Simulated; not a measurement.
# Angle-resolved view of the (100) face of fcc Cu (7-atom slab)

Aim: the bands that angle-resolved photoemission would see on the (100) face of fcc Cu (7-atom slab), and the vacuum level.

What experiments report for this system:
- Work function, clean Cu(100) surface: 4.65 eV (UPS (He I) secondary electron cut-off, normal emission; single crystal cleaned by Ar+ bombardment and annealing in UHV). “Self-assembly of the chiral donor-acceptor molecule DCzDCN on Cu(100)”, 2023, arxiv:2310.19534.
- Work function, bare Cu(100) surface: 4.73 eV (clean single crystal surface, literature value; cited literature value, quoted in passing; measurement method and temperature not given). Quoted in “Contrasting Mechanisms for Photodissociation of Methyl Halides Adsorbed on Thin Films of C6H6 and C6F6”, 2021, arxiv:2101.10381.

Calculated with an electronic-structure code; DFT, PBEsol, plane-wave PAW, scalar-relativistic; PAW set soft_1.

## Step 1: The structure

The cell holds 7 atoms: 7 Cu. Cell: a = 2.556 Å, b = 2.556 Å, c = 24.845 Å, α = 90.0°, β = 90.0°, γ = 90.0°. It derives from Cu. How the cell was made: stoichiometric; both faces alike; layers: 7. Regions: L1, 1 atom (1 Cu); L2, 1 atom (1 Cu); L3, 1 atom (1 Cu); mid, 1 atom (1 Cu); rest, 3 atoms (3 Cu). Vacuum lies along c.

## Step 2: Relaxation

Levels and vacuum steps follow bond lengths, so the atoms are relaxed first. 3 atoms are held to stand for the bulk.

The input, input.yaml:

```yaml
crystal:
  lattice:
    - [2.556191014, 0.0, 0.0]
    - [0.0, 2.556191014, 0.0]
    - [0.0, 0.0, 24.845]
  atoms:
    - { symbol: Cu, position: [0.0, 0.0, 0.71825317] }
    - { symbol: Cu, position: [0.5, 0.5, 0.645502113] }
    - { symbol: Cu, position: [0.0, 0.0, 0.572751057] }
    - { symbol: Cu, position: [0.5, 0.5, 0.5] }
    - { symbol: Cu, position: [0.0, 0.0, 0.427248943] }
    - { symbol: Cu, position: [0.5, 0.5, 0.354497887] }
    - { symbol: Cu, position: [0.0, 0.0, 0.28174683] }
kpoints:
  mp_grid: { grid: [12, 12, 1] }
scf:
  occupations: { method: fermi_dirac, width: 0.05 }
  n_extra_bands: 8
hamiltonian:
  xc: pbesol
  pseudopotentials: { kind: paw, paw: { folder: soft_1 }, xc_functional: pbe }
output:
  forces: true
  write_potential: true
  volumetric_format: []
relax:
  f_tol: 0.03
  max_steps: 45
  constraints: [{ sites: [2, 3, 4] }]
```

Launch:

```bash
> dft run input.yaml --threads 4 --pin off --max-ram 11264MiB --backend cpu --events-out ev --progress --plain --runs-dir out
```

Numbers of over 12 decimals in the logs are rounded to 6 here.

The log of the run:

```text
scf.n_extra_bands = 8 over 67 filled bands (N_el = 133.0): the run solves 75 bands
Engine: dft, x86_64-unknown-linux-gnu
Pseudopotentials: kind: paw
Pseudopotential: Cu, paw, valence charge 19, recommended cutoff 420 eV (normal), soft_1/Cu.paw
Functional definition: PBEsol
  exchange = pbesol_x
  correlation = pbesol_c
Crystal: 7 atoms, lattice volume = 162.340 Å³
Basis set: ecut = 420 eV, 3191 PW (Γ), exchange–correlation on 36×36×360 points (8 copies of the dense FFT grid, shifted against one another)
Bands: 75, of which v1, the nominal top of the filled ones, is band 67 counted from 1 (66 counted from 0)
Symmetry: 16 space group operations
Space group: P4/mmm (ITA 123), of the structure as read, at distance tolerance 5.5e-5 Å
k-points: 28 of 144
Non-local potential: Cu, projectors of the file, l = 0: 3, l = 1: 2, l = 2: 3, l = 3: 1
PAW form: soft (Blöchl's): semilocal exchange-correlation on the pseudo side does not see the compensation charge
PAW frozen core: Cu, regenerated for the run's functional, and the local potential with it (the file was generated under x = pbe(κ = 0.804, μ = 0.219515), c = pbe(β = 0.066725))
PAW one-centre angular grid: Cu, 590 points (default); XC on 64 Gauss nodes
Initial density: superposition of atomic densities (neutral atoms: chi_scale 0, normalization atom)
Initial wavefunctions: pseudopotential atomic-orbital guess
Functional: x = pbesol(κ = 0.804, μ = 0.123457), c = pbesol(β = 0.046)
SCF iter   1: F=—  HF=-46126.860205 eV  |F-HF|=—  |Δ(HF+E_count)|=         —  Δρ=2.01e-1  dr2=3.92e1  ethr=3.10e-3  ⟨swp⟩=6.7  Hψ=8339  notcnv=0  defer=1
preconditioner: auto → LDOS  [metal: Δε(μ)=0.014 eV  Ē_g=6.185 eV  σ=0.050 eV  W_gap=0.07  n_scr=48 (ndim 8)  ℏωp=25.6 eV  f_vac=0.458  D(μ)=3.67/eV (n_scr^D=14)  β→1.0]
SCF iter   2: F=—  HF=-46170.939281 eV  |F-HF|=—  |Δ(HF+E_count)|=    4.41e1  Δρ=4.06e-1  dr2=1.60e2  ethr=3.10e-3  ⟨swp⟩=4.0  Hψ=7041  notcnv=0  defer=49  recentre
SCF iter   3: F=—  HF=-46120.185056 eV  |F-HF|=—  |Δ(HF+E_count)|=    5.08e1  Δρ=4.14e-2  dr2=2.12e0  ethr=3.10e-3  ⟨swp⟩=4.0  Hψ=6024  notcnv=0  defer=57
SCF iter   4: F=—  HF=-46119.897422 eV  |F-HF|=—  |Δ(HF+E_count)|=   2.88e-1  Δρ=1.40e-2  dr2=2.05e-1  ethr=1.59e-3  ⟨swp⟩=2.2  Hψ=3698  notcnv=0  defer=47
SCF iter   5: F=—  HF=-46119.867649 eV  |F-HF|=—  |Δ(HF+E_count)|=   2.98e-2  Δρ=8.43e-3  dr2=8.63e-2  ethr=1.54e-4  ⟨swp⟩=2.1  Hψ=3842  notcnv=0  defer=51
SCF iter   6: F=—  HF=-46119.861907 eV  |F-HF|=—  |Δ(HF+E_count)|=   5.74e-3  Δρ=3.46e-3  dr2=1.74e-2  ethr=6.49e-5  ⟨swp⟩=2.0  Hψ=3000  notcnv=0  defer=51
SCF iter   7: F=—  HF=-46119.861930 eV  |F-HF|=—  |Δ(HF+E_count)|=   2.28e-5  Δρ=1.03e-3  dr2=1.68e-3  ethr=1.31e-5  ⟨swp⟩=2.0  Hψ=2814  notcnv=0  defer=51
SCF iter   8: F=—  HF=-46119.862102 eV  |F-HF|=—  |Δ(HF+E_count)|=   1.72e-4  Δρ=3.67e-4  dr2=1.37e-4  ethr=1.27e-6  ⟨swp⟩=2.0  Hψ=3006  notcnv=0  defer=51
SCF iter   9: F=—  HF=-46119.862109 eV  |F-HF|=—  |Δ(HF+E_count)|=   6.55e-6  Δρ=1.21e-4  dr2=2.72e-5  ethr=1.03e-7  ⟨swp⟩=2.0  Hψ=3148  notcnv=0  defer=51
SCF iter  10: F=-46119.862106 eV  HF=-46119.862108 eV  |F-HF|=2.34e-6  |Δ(HF+E_count)|=   5.51e-7  Δρ=5.79e-5  dr2=4.09e-6  ethr=1.69e-8  ⟨swp⟩=11.6  Hψ=19582  notcnv=0
SCF 1 converged in 10 iterations: F = -46119.862106 eV  dr2 = 4.09e-6
  greatest PAW one-centre occupation: 1.000 electrons in one spin orbital (limit 2), on the Cu atom at site 6 (counted from 0), in its partial waves of l = 0
relax step   1: F+E_penalty+E_count = -46119.86210572 eV  Δ(F+E_penalty+E_count) = +0.000e0 eV  max|allowed force component| = 4.657e-1 eV/Å  Δτ_max = 0.0000 Å  (10 SCF iters, dr2 threshold 2.25e-5 eV, accepted)
Initial density: handed on by an earlier stage of this run
Initial wavefunctions: those handed on with the density
iter 1 solved again at ethr=5.13e-5 eV; its pass at ethr=3.10e-3 eV (dr2=6.82e-2 eV) is discarded
SCF iter   1: F=—  HF=-46119.925232 eV  |F-HF|=—  |Δ(HF+E_count)|=         —  Δρ=8.48e-3  dr2=6.52e-2  ethr=5.13e-5  ⟨swp⟩=2.0  Hψ=8039  notcnv=0  defer=48
preconditioner: auto → LDOS  [metal: Δε(μ)=0.069 eV  Ē_g=7.009 eV  σ=0.050 eV  W_gap=0.33  n_scr=48 (ndim 8)  ℏωp=25.6 eV  f_vac=0.462  D(μ)=2.25/eV (n_scr^D=12)  β→1.0]
SCF iter   2: F=—  HF=-46119.946741 eV  |F-HF|=—  |Δ(HF+E_count)|=   2.15e-2  Δρ=1.41e-2  dr2=1.92e-1  ethr=4.90e-5  ⟨swp⟩=2.5  Hψ=4077  notcnv=0  defer=48  recentre
SCF iter   3: F=—  HF=-46119.914020 eV  |F-HF|=—  |Δ(HF+E_count)|=   3.27e-2  Δρ=5.84e-3  dr2=3.73e-2  ethr=4.90e-5  ⟨swp⟩=2.7  Hψ=4372  notcnv=0  defer=48
SCF iter   4: F=—  HF=-46119.907937 eV  |F-HF|=—  |Δ(HF+E_count)|=   6.08e-3  Δρ=4.87e-4  dr2=9.17e-4  ethr=2.80e-5  ⟨swp⟩=2.0  Hψ=3205  notcnv=0  defer=48
SCF iter   5: F=—  HF=-46119.908024 eV  |F-HF|=—  |Δ(HF+E_count)|=   8.75e-5  Δρ=5.83e-4  dr2=3.10e-4  ethr=6.89e-7  ⟨swp⟩=3.2  Hψ=4133  notcnv=0  defer=48
SCF iter   6: F=-46119.907959 eV  HF=-46119.907953 eV  |F-HF|=6.71e-6  |Δ(HF+E_count)|=   7.15e-5  Δρ=9.39e-5  dr2=7.38e-6  ethr=1.02e-8  ⟨swp⟩=11.0  Hψ=19734  notcnv=0
SCF 2 converged in 6 iterations: F = -46119.907959 eV  dr2 = 7.38e-6
relax step   2: F+E_penalty+E_count = -46119.90795937 eV  Δ(F+E_penalty+E_count) = -4.585e-2 eV  max|allowed force component| = 3.001e-1 eV/Å  Δτ_max = 0.0712 Å  (6 SCF iters, dr2 threshold 1.36e-5 eV, accepted)
SCF iter   1: F=—  HF=-46119.983099 eV  |F-HF|=—  |Δ(HF+E_count)|=         —  Δρ=1.38e-2  dr2=1.97e-1  ethr=1.19e-3  ⟨swp⟩=5.2  Hψ=5186  notcnv=0  defer=31
preconditioner: auto → LDOS  [metal: Δε(μ)=0.040 eV  Ē_g=7.068 eV  σ=0.050 eV  W_gap=0.19  n_scr=48 (ndim 8)  ℏωp=25.6 eV  f_vac=0.471  D(μ)=2.42/eV (n_scr^D=12)  β→1.0]
SCF iter   2: F=—  HF=-46120.016899 eV  |F-HF|=—  |Δ(HF+E_count)|=   3.38e-2  Δρ=2.08e-2  dr2=4.13e-1  ethr=1.48e-4  ⟨swp⟩=3.0  Hψ=4917  notcnv=0  defer=51  recentre
SCF iter   3: F=—  HF=-46119.953127 eV  |F-HF|=—  |Δ(HF+E_count)|=   6.38e-2  Δρ=1.02e-2  dr2=1.06e-1  ethr=1.48e-4  ⟨swp⟩=2.8  Hψ=4103  notcnv=0  defer=51
SCF iter   4: F=—  HF=-46119.935649 eV  |F-HF|=—  |Δ(HF+E_count)|=   1.75e-2  Δρ=1.65e-3  dr2=3.49e-3  ethr=7.95e-5  ⟨swp⟩=2.1  Hψ=3614  notcnv=0  defer=51
SCF iter   5: F=—  HF=-46119.935354 eV  |F-HF|=—  |Δ(HF+E_count)|=   2.95e-4  Δρ=7.86e-4  dr2=7.60e-4  ethr=2.62e-6  ⟨swp⟩=3.4  Hψ=4344  notcnv=0  defer=51
SCF iter   6: F=—  HF=-46119.935311 eV  |F-HF|=—  |Δ(HF+E_count)|=   4.30e-5  Δρ=1.62e-4  dr2=2.50e-5  ethr=5.71e-7  ⟨swp⟩=2.1  Hψ=3062  notcnv=0  defer=51
SCF iter   7: F=—  HF=-46119.935347 eV  |F-HF|=—  |Δ(HF+E_count)|=   3.57e-5  Δρ=1.99e-4  dr2=4.65e-5  ethr=4.23e-9  ⟨swp⟩=12.1  Hψ=20910  notcnv=0
SCF iter   8: F=—  HF=-46119.935345 eV  |F-HF|=—  |Δ(HF+E_count)|=   1.79e-6  Δρ=7.79e-5  dr2=1.05e-5  ethr=1.88e-8  ⟨swp⟩=2.1  Hψ=3107  notcnv=0  defer=51
SCF iter   9: F=-46119.935346 eV  HF=-46119.935347 eV  |F-HF|=1.49e-6  |Δ(HF+E_count)|=   2.52e-6  Δρ=4.20e-5  dr2=1.90e-6  ethr=4.23e-9  ⟨swp⟩=11.1  Hψ=19230  notcnv=0
SCF 3 converged in 9 iterations: F = -46119.935346 eV  dr2 = 1.90e-6
relax step   3: F+E_penalty+E_count = -46119.93534587 eV  Δ(F+E_penalty+E_count) = -2.739e-2 eV  max|allowed force component| = 2.956e-2 eV/Å  Δτ_max = 0.1123 Å  (9 SCF iters, dr2 threshold 5.63e-6 eV, accepted)
iter 1 solved again at ethr=1.43e-9 eV; its pass at ethr=3.10e-3 eV (dr2=1.90e-6 eV) is discarded
SCF iter   1: F=—  HF=-46119.935362 eV  |F-HF|=—  |Δ(HF+E_count)|=         —  Δρ=4.21e-5  dr2=1.91e-6  ethr=1.43e-9  ⟨swp⟩=1.0  Hψ=5284  notcnv=0  defer=51
preconditioner: auto → LDOS  [metal: Δε(μ)=0.059 eV  Ē_g=7.083 eV  σ=0.050 eV  W_gap=0.27  n_scr=48 (ndim 8)  ℏωp=25.6 eV  f_vac=0.472  D(μ)=2.46/eV (n_scr^D=12)  β→1.0]
SCF iter   2: F=—  HF=-46119.935350 eV  |F-HF|=—  |Δ(HF+E_count)|=   1.20e-5  Δρ=1.07e-4  dr2=1.06e-5  ethr=1.43e-9  ⟨swp⟩=2.0  Hψ=3813  notcnv=0  defer=51
SCF iter   3: F=—  HF=-46119.935348 eV  |F-HF|=—  |Δ(HF+E_count)|=   1.96e-6  Δρ=1.65e-5  dr2=2.54e-7  ethr=1.43e-9  ⟨swp⟩=2.0  Hψ=3807  notcnv=0  defer=51
SCF iter   4: F=—  HF=-46119.935348 eV  |F-HF|=—  |Δ(HF+E_count)|=   1.04e-8  Δρ=1.36e-5  dr2=1.70e-7  ethr=7.52e-11  ⟨swp⟩=10.0  Hψ=15616  notcnv=0
SCF iter   5: F=-46119.935348 eV  HF=-46119.935348 eV  |F-HF|=5.89e-9  |Δ(HF+E_count)|=   6.17e-9  Δρ=2.63e-6  dr2=7.67e-9  ethr=7.52e-11  ⟨swp⟩=7.9  Hψ=14804  notcnv=0
SCF 4 converged in 5 iterations: F = -46119.935348 eV  dr2 = 7.67e-9
relax step   4: F+E_penalty+E_count = -46119.93534762 eV  Δ(F+E_penalty+E_count) = -1.746e-6 eV  max|allowed force component| = 2.936e-2 eV/Å  Δτ_max = 0.0000 Å  (5 SCF iters, accepted)
NSCF: frozen V_eff on 28 k-points
the band table was solved once a step of the walk had ended and its energy, with any forces and stress, was formed, with the checks that follow a solve (9035 applications of the Hamiltonian). They found nothing against the state; the energy, forces and stress were not computed again (output.eigenvalues in the input reference)
WARN: The output density's exchange-correlation potential varies sharply where the density is thin. Do not read a vacuum level from v_tot or v_xc, or from such a field of the output density. On a cell that repeats whose density bears no net charge and no dipole along the vacuum's axis use v_es (v_loc + v_h of the components); under efield.dipole_correction with no amplitude use v_es + v_field, which holds any externa [...]
SCF converged after 5 iterations
Free energy (F): -46119.935348 eV
Harris-Foulkes:  -46119.935348 eV  (|F-HF|=5.89e-9)
Internal energy: -46119.915208 eV  (E = F + TS)
E sigma→0 (E₀):  -46119.925278 eV
Entropy (-TS):   -0.020140 eV (-2.877 meV/atom)
Fermi energy:    6.057860 eV
--- Per-component energies (eV) ---
  E_band       = -3928.134251
  E_kinetic    = 1835.405643
  E_local      = -292955.208091  (includes V_loc(G=0)·N_el)
  E_nonlocal   = 6244.553274
  E_hartree    = 143376.767773
  E_xc         = -479.003796
  E_vxc        = -620.751880  (∫ρ·V_xc dr)
  E_paw        = -12454.605265  (= ΣΔE_a)
  E_vpaw       = -5185.654809  (= ΣTr[D̂ρ^β])
  E_aug_tail   = 0.006807  (compensation charges beyond the density's cutoff)
  E_ewald      = 108310.725029
  E_core_change = 1.443419  (= ΣΔE_core)
  E_smearing   = -0.020140  (= −TS)
  E_closure    = -0.000000  (closes the sum)
  Σ components = -46119.935348   (vs F -46119.935348, Δ=0.00e0)
--- Forces (eV/Å), atoms counted from 1 ---
  atom   1  Cu    -0.00000000     0.00000000     0.02935757
  atom   2  Cu    -0.00000000    -0.00000000    -0.02849444
  atom   3  Cu     0.00000000     0.00000000    -0.26762855
  atom   4  Cu    -0.00000000     0.00000000     0.00000000
  atom   5  Cu     0.00000000     0.00000000     0.26762855
  atom   6  Cu    -0.00000000    -0.00000000     0.02849444
  atom   7  Cu     0.00000000     0.00000000    -0.02935757
  max |Σ_I F_I| component: 1.39e-17 eV/Å
--- Band table (eV; the first three rows and the last of 28) ---
  k-point 0: bands = [... 63 lower, 4.4544, 4.5129, 4.5163, 4.5561, 4.5561, 4.9772, 6.6183, 7.5231, ... 4 higher]
  k-point 1: bands = [... 63 lower, 4.3901, 4.4569, 4.4668, 4.5151, 4.5708, 5.3661, 6.9264, 7.8840, ... 4 higher]
  k-point 2: bands = [... 63 lower, 4.3957, 4.4428, 4.5495, 4.5501, 4.7881, 6.0596, 7.6596, 8.7665, ... 4 higher]
  k-point 27: bands = [... 63 lower, 7.7268, 7.7268, 8.7611, 8.7611, 10.3649, 10.3649, 12.1605, 12.1605, ... 4 higher]
--- Relaxed structure (4 steps of the walk, 4 accepted, 0 SCFs on fresh bases) ---
  F+E_penalty+E_count = -46119.93534762 eV   max|allowed force component| = 2.936e-2 eV/Å
  atoms:
    - { symbol: Cu, position: [0, 0, 0.710870] }
    - { symbol: Cu, position: [0.500000, 0.500000, 0.643113] }
    - { symbol: Cu, position: [0.0, 0.0, 0.572751] }
    - { symbol: Cu, position: [0.500000, 0.500000, 0.500000] }
    - { symbol: Cu, position: [0.0, 0.0, 0.427249] }
    - { symbol: Cu, position: [0.500000, 0.500000, 0.356887] }
    - { symbol: Cu, position: [0, 0, 0.289130] }
```

Elapsed: 23 s, on 4 threads of Intel Xeon Platinum 8488C (Sapphire Rapids), shared host; peak memory 0.75 GiB.

Step by step:

```
step  energy less that of the first step (eV)  largest force component (eV/Å)
   1                                   0.0000                          0.4657
   2                                  -0.0459                          0.3001
   3                                  -0.0732                          0.0296
   4                                  -0.0732                          0.0294
```

Forces are held to the 16 operations that the run works with; a distortion that breaks them can't arise in this run.

The atoms that moved most (Å):

```
atom     dx     dy      dz  length
 Cu7  0.000  0.000   0.183   0.183
 Cu1  0.000  0.000  -0.183   0.183
 Cu6  0.000  0.000   0.059   0.059
 Cu2  0.000  0.000  -0.059   0.059
```

This step gave:

```yaml
free_energy: -46119.9353 eV
energy_at_zero_smearing: -46119.9253 eV
smearing_term_ts: 0.02014 eV
fermi_energy: 6.058 eV
symmetry_operations: 16
work_function_upper_face: 4.576 eV
work_function_lower_face: 4.576 eV
```

The relaxation ends 10 meV an atom lower, with a largest force component of 0.029 eV/Å on the free atoms.

## Step 3: Layer-resolved bands, DOS and potential

This is the main run. States are solved along the surface zone's path and weighed by where they lie along the normal, since photoemission sees the top layers.

The input, input.yaml:

```yaml
crystal:
  lattice:
    - [2.556191014, 0.0, 0.0]
    - [0.0, 2.556191014, 0.0]
    - [0.0, 0.0, 24.845]
  atoms:
    - { symbol: Cu, position: [0.0, 0.0, 0.7108702826] }
    - { symbol: Cu, position: [0.5, 0.5, 0.6431127066] }
    - { symbol: Cu, position: [0.0, 0.0, 0.572751057] }
    - { symbol: Cu, position: [0.5, 0.5, 0.5] }
    - { symbol: Cu, position: [0.0, 0.0, 0.427248943] }
    - { symbol: Cu, position: [0.5, 0.5, 0.3568872934] }
    - { symbol: Cu, position: [0.0, 0.0, 0.2891297174] }
kpoints:
  mp_grid: { grid: [14, 14, 1] }
scf:
  occupations: { method: fermi_dirac, width: 0.05 }
  n_extra_bands: 8
hamiltonian:
  xc: pbesol
  pseudopotentials: { kind: paw, paw: { folder: soft_1 }, xc_functional: pbe }
output:
  forces: true
  write_potential: true
  volumetric_format: []
  dos:
    projected: true
    de: 0.05
    e_range: [-30, 12]
    method: { smearing: { sigma: 0.15, scheme: gaussian } }
  eigenstates:
    kpoints:
      - [0.5, 0.5, 0.0]
      - [0.475, 0.475, 0.0]
      - [0.45, 0.45, 0.0]
      - [0.425, 0.425, 0.0]
      - [0.4, 0.4, 0.0]
      - [0.375, 0.375, 0.0]
      # [... 40 more points ...]
      - [0.5, 0.42857143, 0.0]
      - [0.5, 0.46428571, 0.0]
    e_range: [-8.0, 4.0]
    unfold:
      supercell_matrix: [[1, 0, 0], [0, 1, 0], [0, 0, 1]]
      layers:
        axis: 3
        edges: [0.128132, 0.392068, 0.397062, 0.602938, 0.607932, 0.871868]
```

The log of the run:

```text
[...]
Crystal: 7 atoms, lattice volume = 162.340 Å³
Basis set: ecut = 420 eV, 3191 PW (Γ), exchange–correlation on 36×36×360 points (8 copies of the dense FFT grid, shifted against one another)
Bands: 75, of which v1, the nominal top of the filled ones, is band 67 counted from 1 (66 counted from 0)
Symmetry: 16 space group operations
[...]
k-points: 36 of 196
[...]
SCF iter   1: F=—  HF=-46127.020121 eV  |F-HF|=—  |Δ(HF+E_count)|=         —  Δρ=2.00e-1  dr2=3.87e1  ethr=3.10e-3  ⟨swp⟩=6.9  Hψ=10936  notcnv=0  defer=3
[...]
SCF iter  12: F=-46119.942284 eV  HF=-46119.942284 eV  |F-HF|=3.20e-8  |Δ(HF+E_count)|=   3.11e-7  Δρ=4.37e-6  dr2=2.56e-8  ethr=7.52e-11  ⟨swp⟩=17.0  Hψ=22603  notcnv=0
SCF 1 converged in 12 iterations: F = -46119.942284 eV  dr2 = 2.56e-8
[...]
NSCF: frozen V_eff on 48 k-points
[...]
SCF converged after 12 iterations
Free energy (F): -46119.942284 eV
[...]
Internal energy: -46119.925888 eV  (E = F + TS)
E sigma→0 (E₀):  -46119.934086 eV
Entropy (-TS):   -0.016396 eV (-2.342 meV/atom)
Fermi energy:    6.003880 eV
[...]
--- Forces (eV/Å), atoms counted from 1 ---
  atom   1  Cu     0.00000000     0.00000000     0.01925280
  atom   2  Cu     0.00000000     0.00000000    -0.01425943
  atom   3  Cu     0.00000000     0.00000000    -0.26494736
  atom   4  Cu     0.00000000     0.00000000     0.00000000
  atom   5  Cu     0.00000000     0.00000000     0.26494736
  atom   6  Cu     0.00000000     0.00000000     0.01425943
  atom   7  Cu     0.00000000    -0.00000000    -0.01925280
  max |Σ_I F_I| component: 6.25e-17 eV/Å
--- Band table (eV; the first three rows and the last of 36) ---
  k-point 0: bands = [... 63 lower, 4.4536, 4.5146, 4.5176, 4.5521, 4.5521, 4.9741, 6.6183, 7.5207, ... 4 higher]
  k-point 1: bands = [... 63 lower, 4.3856, 4.4680, 4.4724, 4.5098, 4.5673, 5.2782, 6.8493, 7.7904, ... 4 higher]
  k-point 2: bands = [... 63 lower, 4.4150, 4.4338, 4.5419, 4.5578, 4.6437, 5.8436, 7.4216, 8.4754, ... 4 higher]
  k-point 35: bands = [... 63 lower, 7.7206, 7.7206, 8.7586, 8.7586, 10.3616, 10.3616, 12.1567, 12.1567, ... 4 higher]
```

Wall time 15 s (4 threads); peak memory 0.85 GiB; 56 s of CPU time.

This step gave:

```
free energy                                    : -46119.9423 eV
energy at zero smearing                        : -46119.9341 eV
smearing term TS                               : 0.01640 eV
Fermi energy                                   : 6.004 eV
zero of energy                                 : Fermi level
share of occupied states in no projected shell : 0.0143 of the occupied states in the window
DOS at the Fermi level                         : 2.118 states/eV/cell
work function, upper face                      : 4.635 eV
work function, lower face                      : 4.635 eV
```

A(k,E), total over k along the path and E. Zero: Fermi level.

Ten even steps from '0' (0.1 eV⁻¹) to '9' (16.9 eV⁻¹), each cell a mean:
```
101000000000000000000000001011
010000000000000000000000010100
100000000000000000000000011111
000000000000000000000000111100
000000000000000000000001211000
000000000000000000001123210000
000000000000000000001442000000
100111111101110010012210000001
553322222233433322343222223455
999975556778787667766666668999
445579987888888876554445566544
222223578776667788887776543222
222344445555555567789986643222
333446764222222223332234444333
555665343222222233221112346555
444321112222222221112223444444
211111000012221101113332101112
000001000000000000011000000000
000000000000000000010000000000
000000000000000000100000000000
000000000000000000000000000000
000000000000000000000000000000
```
Columns: k along the path (Å⁻¹) from 0 to 4.20; rows upwards: E (eV) from -7.7 to 2.76.

(Continued in part 2 of 3.)

[Logs are printed without paths, hosts, clocks, repeated set-up lines and the standing remarks that a program may print on its own settings, such as how far it seeks lower states.]

[Hosts, paths, dates, database ids (printed as entryN), source tags and the programs' standing remarks are cut or masked in the printed files.]

[Maps of the electrostatic potential energy from the program leave out the sawtooth potential of an applied field or a dipole correction, so their vacuum need not be flat; work functions include it.]
